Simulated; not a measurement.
**From PBE to G0W0: SnS2 (P-3m1)**

Aim: the quasiparticle gap of SnS2 (P-3m1), starting from PBE.

Program: an electronic-structure code. Level of theory: PBE, then G0W0 on it, plane waves, PAW. Results are calculated unless marked as measured.

Report form: the programs' logs are mostly left out.

In doubt: masses and optical values from hybrid runs of this build are listed as unsure (in some of the runs), which bears on the screening that GW takes from such a start.

**1. Starting point**

It takes space group P-3m1 (No. 164, trigonal). Conventional cell: a = 3.646 Å, b = 3.646 Å, c = 5.893 Å, α = 90.00°, β = 90.00°, γ = 120.00°. Nearest to Sn lie 6 S at 2.58 Å. Nearest to S lie 3 Sn at 2.58 Å. Farther neighbours and most contacts between anions are not listed.

Geometry: measured lattice cell, ions relaxed with PBE; the structure entry is the Materials Project's. The runs that relaxed it are not among those shown. The default PAW set here is soft_2. Its files were made with PBE.

**2. The PBE band structure**

Levels along a band path and on the mesh show where this functional puts the band edges.

This step: DFT, PBE, plane waves, PAW.

Contents of input.yaml:

```yaml
crystal:
  lattice:
    - [3.6456, 0.0, 0.0]
    - [-1.8228, 3.157182, 0.0]
    - [0.0, 0.0, 5.8934]
  atoms:
    - { symbol: Sn, position: [0.0, 0.0, 0.0] }
    - { symbol: S, position: [0.3333333333, 0.6666666667, 0.252241485] }
    - { symbol: S, position: [0.6666666667, 0.3333333333, 0.747758515] }
kpoints:
  mp_grid: { grid: [12, 12, 4] }
  band_path:
    path:
      - [[0.0, 0.0, 0.0], [0.50000001, -2.0e-08, 0.0], [0.33333334, 0.33333331, 0.0], [0.0, 0.0, 0.0], [0.0, 0.0, 0.5], [0.50000001, -2.0e-08, 0.5], [0.33333334, 0.33333331, 0.5], [0.0, 0.0, 0.5]]
      - [[0.50000001, -2.0e-08, 0.5], [0.50000001, -2.0e-08, 0.0]]
      - [[0.33333334, 0.33333331, 0.5], [0.33333334, 0.33333331, 0.0]]
    npoints: 10
hamiltonian:
  xc: pbe
scf:
  occupations: { method: fermi_dirac, width: 0.02 }
  n_extra_bands: 5
output:
  eigenvalues: true
  write_density: true
  write_potential: true
  elf: true
  volumetric_format: npy
```

Started as:

```console
> dft run input.yaml --threads 3 --pin off --max-ram 92160MiB --backend cuda --events-out ev --progress --plain --runs-dir out --devices 1 --max-vram 13GiB
```

It took 8.5 s on 1 × NVIDIA H100 80GB HBM3 (shared by 6 runs) with 3 threads of AMD EPYC 7R13 (Zen 3), shared host; peak memory 0.92 GiB; 5.6 s of CPU time.

Numbers from this step:

| Property | Result |
| --- | --- |
| filled bands | 13 |
| gap | 1.382 eV |
| valence top at | k = (0.067, 0.067, 0.000) |
| conduction bottom at | k = (0.500, 0.000, 0.350) |
| least direct gap | 1.885 eV |

Over mesh and path the gap is 1.382 eV, from k = (0.067, 0.067, 0.000) to k = (0.500, 0.000, 0.350). The least direct gap found is 1.885 eV, at k = (0.000, 0.417, 0.250). On the 12×12×4 mesh alone the same run gives 1.427 eV, so that mesh misses an edge of PBE: 1.427 − 1.382 = +0.045 eV.

Electronic bands along the path, in eV, zero at the top of the highest nominally filled band:

```
    point  band 10  band 11  band 12  band 13  band 14  band 15  band 16  band 17
        Γ    -0.61    -0.35    -0.35    -0.03     1.90     3.68     5.45     5.45
  halfway    -2.17    -1.81    -0.21    -0.14     2.58     4.66     6.12     6.25
        M    -2.77    -2.50    -1.08    -0.29     1.71     4.45     5.88     6.04
  halfway    -3.13    -2.71    -1.19    -1.12     2.04     5.75     6.08     6.69
        K    -3.53    -3.19    -1.45    -1.45     1.94     6.84     6.84     7.69
  halfway    -3.25    -1.27    -1.16    -0.17     2.73     5.68     5.73     6.40
        Γ    -0.61    -0.35    -0.35    -0.03     1.90     3.68     5.45     5.45
  halfway    -0.66    -0.66    -0.27    -0.27     2.62     3.72     5.31     5.31
        A    -0.70    -0.70    -0.20    -0.20     3.10     3.75     5.18     5.18
  halfway    -1.66    -1.63    -1.33    -0.40     2.31     5.13     6.24     6.38
        L    -2.33    -1.82    -0.75    -0.65     1.44     4.64     5.47     6.34
  halfway    -3.39    -2.58    -0.58    -0.41     2.31     5.10     5.83     6.25
        H    -4.06    -3.58    -0.36    -0.36     2.98     5.25     5.25     7.00
  halfway    -2.58    -1.76    -0.87    -0.76     2.72     5.34     6.31     6.32
        A    -0.70    -0.70    -0.20    -0.20     3.10     3.75     5.18     5.18
jump to L    -2.33    -1.82    -0.75    -0.65     1.44     4.64     5.47     6.34
  halfway    -2.42    -2.37    -0.74    -0.47     1.43     4.55     6.19     6.42
        M    -2.77    -2.50    -1.08    -0.29     1.71     4.45     5.88     6.04
jump to H    -4.06    -3.58    -0.36    -0.36     2.98     5.25     5.25     7.00
  halfway    -3.83    -3.39    -0.89    -0.89     2.43     5.99     5.99     7.37
        K    -3.53    -3.19    -1.45    -1.45     1.94     6.84     6.84     7.69
```

ELF in the ac plane at fractional y = 0.000, with atoms of Sn within 0.2 Å of it. It is the smooth field of the valence electrons, not physical close to the nuclei.

Values, 22 rows by 14 columns, each cell a mean:
```
0.01 0.03 0.13 0.25 0.24 0.23 0.19 0.18 0.21 0.23 0.25 0.23 0.10 0.02
0.07 0.12 0.21 0.26 0.27 0.33 0.33 0.33 0.33 0.32 0.26 0.25 0.19 0.10
0.23 0.24 0.25 0.27 0.37 0.48 0.52 0.53 0.52 0.46 0.34 0.26 0.25 0.24
0.24 0.23 0.24 0.35 0.50 0.62 0.67 0.67 0.66 0.60 0.47 0.30 0.24 0.23
0.18 0.19 0.24 0.39 0.56 0.68 0.72 0.73 0.72 0.66 0.53 0.33 0.22 0.19
0.11 0.13 0.19 0.37 0.56 0.70 0.75 0.76 0.74 0.67 0.53 0.30 0.17 0.12
0.05 0.06 0.12 0.31 0.52 0.68 0.74 0.76 0.73 0.65 0.48 0.23 0.10 0.06
0.02 0.03 0.08 0.23 0.44 0.61 0.70 0.71 0.68 0.57 0.39 0.17 0.06 0.03
0.01 0.02 0.04 0.12 0.24 0.38 0.47 0.49 0.45 0.35 0.22 0.09 0.03 0.01
0.01 0.01 0.02 0.04 0.08 0.13 0.16 0.17 0.15 0.11 0.07 0.03 0.01 0.01
0.00 0.01 0.01 0.02 0.03 0.04 0.05 0.05 0.05 0.04 0.03 0.02 0.01 0.01
0.01 0.01 0.01 0.03 0.06 0.09 0.12 0.12 0.11 0.08 0.05 0.03 0.01 0.01
0.01 0.01 0.03 0.10 0.19 0.31 0.39 0.41 0.37 0.28 0.17 0.07 0.03 0.01
0.02 0.03 0.06 0.20 0.38 0.56 0.65 0.67 0.63 0.52 0.34 0.14 0.05 0.02
0.04 0.05 0.11 0.29 0.51 0.67 0.74 0.75 0.73 0.64 0.47 0.22 0.09 0.05
0.09 0.10 0.17 0.35 0.56 0.70 0.75 0.76 0.74 0.67 0.52 0.28 0.15 0.10
0.17 0.18 0.23 0.39 0.57 0.69 0.73 0.74 0.73 0.67 0.53 0.33 0.21 0.17
0.22 0.22 0.25 0.36 0.52 0.64 0.68 0.69 0.68 0.62 0.49 0.31 0.24 0.22
0.26 0.26 0.25 0.29 0.42 0.54 0.58 0.59 0.57 0.51 0.38 0.26 0.25 0.26
0.11 0.15 0.23 0.26 0.29 0.36 0.38 0.38 0.38 0.35 0.27 0.25 0.21 0.14
0.01 0.04 0.15 0.25 0.24 0.25 0.22 0.20 0.23 0.25 0.25 0.24 0.11 0.03
0.00 0.01 0.10 0.25 0.24 0.20 0.15 0.13 0.17 0.21 0.25 0.22 0.07 0.01
```
Columns run along a (3.6 Å), rows up along c (5.9 Å). Atoms in or near the plane, at fractional coordinates: Sn at (0.00, 0.00).

Valence density in the ac plane at fractional y = 0.000, with atoms of Sn within 0.2 Å of it. It is the smooth field of the valence electrons, not physical close to the nuclei.

Ten steps, logarithmic in the rise over the least value, from '_' (0 e/Å³) to '@' (15 e/Å³), each cell a mean:
```
@@%%**==::..........::++##%%
####++--::..........::==++##
++==--::::::::::::::::::--==
::::::::::::::::::::::::::::
........::::::::::::........
____......::::::::::......__
______......::::::....______
________..............______
____________......__________
____________________________
____________________________
____________________________
____________....____________
__________..........________
________....::::::....______
______....::::::::::....____
..........::::::::::........
::::::..::::::::::::::..::::
==----::::::::::::::::::--==
##**++--::..........::--++**
@@%%**==::..........::==##%%
@@@@##==::..........::++##@@
```
Columns run along a (3.6 Å), rows up along c (5.9 Å). Atoms in or near the plane, at fractional coordinates: Sn at (0.00, 0.00).

**3. The quasiparticle correction**

G0W0 replaces the xc potential by a self-energy built once from the orbitals of the start. Levels are corrected in the window of bands that the input names, at points of the mesh.

This step: G0W0 on PBE, plane waves, PAW.

input.yaml, the sections that differ from step 2:

```yaml
kpoints:
  mp_grid: { grid: [6, 6, 4] }
scf:
  occupations: { method: fixed }
gw:
  n_empty_bands: 435
  ecut_chi: 200.0
  qp_bands: [v2, c2]
  qp_kpoints: band_edges
  screening: { model: contour_deformation }
# crystal, hamiltonian: as in step 2
# output: removed
```

Wall time 60 s (1 × NVIDIA H100 80GB HBM3 (shared by 6 runs) with 3 threads); peak memory 2.1 GiB.

Numbers from this step:

| Property | Result |
| --- | --- |
| bands summed | 448 |
| RPA ε∞ on this mesh (eigenvalues) | 6.072, 8.590, 8.590 |
| plane waves in the screening matrix | 415 |
| q-points in the mesh | 144 |
| G0W0 gap over the corrected points | 2.251 eV |
| k of the valence top | 0, 0, 0 |
| k of the conduction bottom | 0, -0.5, 0.25 |
| starting gap on the mesh | 1.453 eV |
| Z at the valence top | 0.7337 |
| Z at the conduction bottom | 0.7717 |
| least direct G0W0 gap over the corrected points | 2.650 eV |

Over 21 of 24 irreducible mesh points the G0W0 gap is 2.251 eV, from k = Γ to k = (0.000, -0.500, 0.250). The PBE gap of this run on the mesh is 1.453 eV. The two states that bound the G0W0 gap lie that far apart at the start, so the correction of the gap is 2.251 − 1.453 = +0.798 eV. The start of this run differs from the step before in mesh (12×12×4 and 6×6×4).

Labels follow the order of the start: v1 is the top filled band, c1 the lowest empty one; levels that stay degenerate share a row, the window can cut a multiplet, doubted levels are not marked in this list, bands outside the window were not corrected, and the list may be a part of the corrected levels. Levels before and after the correction, in eV, zero at the valence-band top of each column:

```csv
,conduction bottom,valence top
Kohn-Sham,1.45,0.00
G0W0,2.25,0.00
```

```csv
,level,occupation,energy (eV)
Kohn-Sham,Γ v2,2,-0.319
Kohn-Sham,Γ v1,2,0.000
Kohn-Sham,Γ c1,0,1.931
Kohn-Sham,Γ c2,0,3.710
Kohn-Sham,(0 -0.5 0.25) v2,2,-0.716
Kohn-Sham,(0 -0.5 0.25) v1,2,-0.439
Kohn-Sham,(0 -0.5 0.25) c1,0,1.453
Kohn-Sham,(0 -0.5 0.25) c2,0,4.576
G0W0,Γ v2,2,-0.246
G0W0,Γ v1,2,0.000
G0W0,Γ c1,0,2.726
G0W0,Γ c2,0,4.530
G0W0,(0 -0.5 0.25) v2,2,-0.720
G0W0,(0 -0.5 0.25) v1,2,-0.398
G0W0,(0 -0.5 0.25) c1,0,2.251
G0W0,(0 -0.5 0.25) c2,0,5.399
```

The parts of the quasiparticle energy for the two states that bound the G0W0 gap, in eV on the run's own scale (QP = start + Σx + Σc − Vxc, with Σc at the quasiparticle energy):

```csv
edge,k,band,start,Σx,Σc,Vxc,Z,QP
valence top,Γ,13,6.526,−18.437,1.953,−15.773,0.734,5.816
conduction bottom,"(0.000, -0.500, 0.250)",14,7.978,−10.775,−3.527,−14.391,0.772,8.067
```

**4. Spin-orbit coupling**

This run has two-component orbitals with spin-orbit coupling.

This step: DFT, PBE with spin-orbit coupling, plane waves, PAW.

input.yaml, the sections that differ from step 3:

```yaml
kpoints:
  mp_grid: { grid: [12, 12, 4] }
  band_path:
    path:
      - [0.0, 0.0, 0.0]
      - [0.50000001, -2.0e-08, 0.0]
      - [0.33333334, 0.33333331, 0.0]
      - [0.0, 0.0, 0.5]
      - [0.50000001, -2.0e-08, 0.5]
      - [0.33333334, 0.33333331, 0.5]
      - [0.066666668, 0.066666662, 0.0]
      - [0.50000001, -2.0e-08, 0.35]
      - [0.0, 0.4166666667, 0.25]
    npoints: 1
scf:
  occupations: { method: fixed }
  n_extra_bands: 10
magnetization:
  noncollinear: true
  spin_orbit: true
output:
  eigenvalues: true
# crystal, hamiltonian: as in step 3
# gw: removed
```

Wall time 14 s (1 × NVIDIA H100 80GB HBM3 (shared by 6 runs) with 3 threads); peak memory 0.95 GiB; 32 s of CPU time.

This step gave:

```
gap                  : 1.382 eV
valence top at       : k = (0.067, 0.067, 0.000)
conduction bottom at : k = (0.500, 0.000, 0.350)
least direct gap     : 1.887 eV
```

Over mesh and listed points the gap is 1.382 eV, from k = (0.067, 0.067, 0.000) to k = (0.500, 0.000, 0.350). The least direct gap found is 1.887 eV, at k = (0.000, 0.417, 0.250). On the 12×12×4 mesh alone the same run gives 1.428 eV, so that mesh misses an edge of PBE+SOC: 1.428 − 1.382 = +0.046 eV. PBE+SOC against PBE: 1.382 − 1.382 = +0.000 eV, with the same mesh, set of files (read in its fully relativistic form for the spin-orbit run) and cutoff, and both edges at the same k points. The spin-orbit run sees mesh and listed points alone, so its gap is an upper bound: the coupling can move an edge off these points, and the change over the zone, its sign included where it is small, is not known.

**5. The runs together**

Each gap is the least one over the points named; times are wall times on shared hosts, not benchmarks. A G0W0 time includes the run's own self-consistent start. Runs with listed points see these and the mesh alone, so an edge that moves elsewhere is missed. Rows marked * are further runs, not shown as steps, whose inputs differ from the G0W0 step on the same start in the columns given; solver thresholds can differ too.

```csv
level,mesh,"files, cutoff","bands summed, screening",points,gap (eV),valence top,conduction bottom,least direct gap (eV),time
PBE,12×12×4,"soft_2 PAW, 420 eV",-,mesh and path,1.382,"(0.067, 0.067, 0.000)","(0.500, 0.000, 0.350)",1.885,8.5 s
PBE+SOC,12×12×4,"soft_2 PAW, 420 eV",-,mesh and listed points,1.382,"(0.067, 0.067, 0.000)","(0.500, 0.000, 0.350)",1.887,14 s
G0W0@PBE*,6×6×4,"soft_2 PAW, 420 eV","84, 60 eV",21 of 24 irreducible mesh points,2.215,Γ,"(0.000, -0.500, 0.250)",2.662,21 s
G0W0@PBE*,6×6×4,"soft_2 PAW, 420 eV","215, 120 eV",21 of 24 irreducible mesh points,2.252,Γ,"(0.000, -0.500, 0.250)",2.663,32 s
G0W0@PBE,6×6×4,"soft_2 PAW, 420 eV","448, 200 eV",21 of 24 irreducible mesh points,2.251,Γ,"(0.000, -0.500, 0.250)",2.650,60 s
G0W0@PBE*,6×6×2,"soft_2 PAW, 420 eV","215, 120 eV",12 of 14 irreducible mesh points,2.280,Γ,"(0.000, -0.500, -0.500)",2.757,12 s
G0W0@PBE*,6×6×4,"soft_2 PAW, 420 eV","215, 120 eV, plasmon pole",21 of 24 irreducible mesh points,2.287,Γ,"(0.000, -0.500, 0.250)",2.716,53 s
```

**6. Outcome**

| Property | Result |
| --- | --- |
| PBE gap over mesh and path | 1.382 eV, from k = (0.067, 0.067, 0.000) to k = (0.500, 0.000, 0.350) |
| G0W0@PBE gap over 21 of 24 irreducible mesh points | 2.251 eV, from k = Γ to k = (0.000, -0.500, 0.250) |
| PBE+SOC gap over mesh and listed points | 1.382 eV |
| GW settings | 6×6×4 mesh, 435 empty bands, screening to 200 eV |
| known limits | finite bands, screening cutoff and k mesh; no spin-orbit coupling in G0W0 |

In words: Over 21 of 24 irreducible mesh points the G0W0 gap is 2.251 eV, from k = Γ to k = (0.000, -0.500, 0.250). The PBE gap of this run on the mesh is 1.453 eV. The two states that bound the G0W0 gap lie that far apart at the start, so the correction of the gap is 2.251 − 1.453 = +0.798 eV. The valence state moves by 5.816 − 6.526 = −0.710 eV and the conduction state by 8.067 − 7.978 = +0.089 eV, on the run's own scale; with 84 bands the edge states move by −0.146 and +0.616 eV, so the split between the edges depends on the bands and cutoff. Over mesh and path, PBE puts the valence top at k = (0.067, 0.067, 0.000) and conduction bottom at k = (0.500, 0.000, 0.350), where no G0W0 correction was computed. The G0W0 gap over the whole zone is therefore not known from this run; at its settings it can only be equal to or under the 2.251 eV found, and no correction is carried over from another point. For the start itself the gap is 1.382 eV over mesh and path and 1.453 eV on the mesh of the G0W0 run, in runs that differ in mesh (12×12×4 and 6×6×4). From 84 bands and 60 eV to 448 bands and 200 eV the gap moves by 2.251 − 2.215 = +0.036 eV (rung by rung 2.215, 2.252, 2.251 eV); bands and screening cutoff rise together, so their parts are not told apart. The gap turns back along the series (2.215, 2.252, 2.251 eV), so no line is drawn and the limit is not known. With the 6×6×2 mesh in place of the 6×6×4 mesh and all else as in the G0W0@PBE row with 215 bands, the gap differs by 2.280 − 2.252 = +0.028 eV, and that of the start by 1.469 − 1.453 = +0.016 eV; an edge lies at another k point, so this need not be the shift of one pair of states. With the plasmon pole model in place of the contour deformation model and all else as in the G0W0@PBE row with 215 bands, the gap differs by 2.287 − 2.252 = +0.035 eV. G0W0 on other starts in this series, not shown as steps and not all at these settings: 2.672 eV on HSE06 (6×6×4, soft_2 PAW, 215 bands, 120 eV) and 2.852 eV on PBE0 (6×6×4, soft_2 PAW, 215 bands, 120 eV). PBE+SOC against PBE: 1.382 − 1.382 = +0.000 eV, with the same mesh, set of files (read in its fully relativistic form for the spin-orbit run) and cutoff, and both edges at the same k points. The spin-orbit run sees mesh and listed points alone, so its gap is an upper bound: the coupling can move an edge off these points, and the change over the zone, its sign included where it is small, is not known. What spin-orbit coupling does to the G0W0 levels was not computed, so no sum with the G0W0 gap is formed. The G0W0 runs are scalar-relativistic. G0W0@PBE runs of this series with other atomic data on the same mesh, not shown as steps, give 2.259 eV (hard PAW, 640 eV, 219 bands, screening to 120 eV; the table's row with the same empty bands and screening cutoff has 2.252 eV); where bands and cutoffs differ too, the part of the files is not isolated.

[Paths, hosts, dates, memory and timing lines, banners, echoed tables and standing remarks are left out of the program output.]

[Logs are printed without paths, hosts, clocks, repeated set-up lines and the standing remarks that a program may print on its own settings, such as how far it seeks lower states.]

[Runs of the session that timed out or met a known fault of the program may be left out.]

[Cells called generated may have been cut or substituted from an entry of the Crystallography Open Database or the Materials Project.]

[Hosts, paths, dates, database ids (printed as entryN), source tags and the programs' standing remarks are cut or masked in the printed files.]

[Where an RPA ε∞ is given, it is that of the G0W0 mesh and is not shown converged in it. Names of k-points follow the symmetry that the program found, which can be lower than the space group named. Band edges on a path are those of the sampled points; other points can move an edge, and change direct to indirect where valleys lie close.]

[Hybrid gaps are those of their k-mesh and are not shown converged in it.]
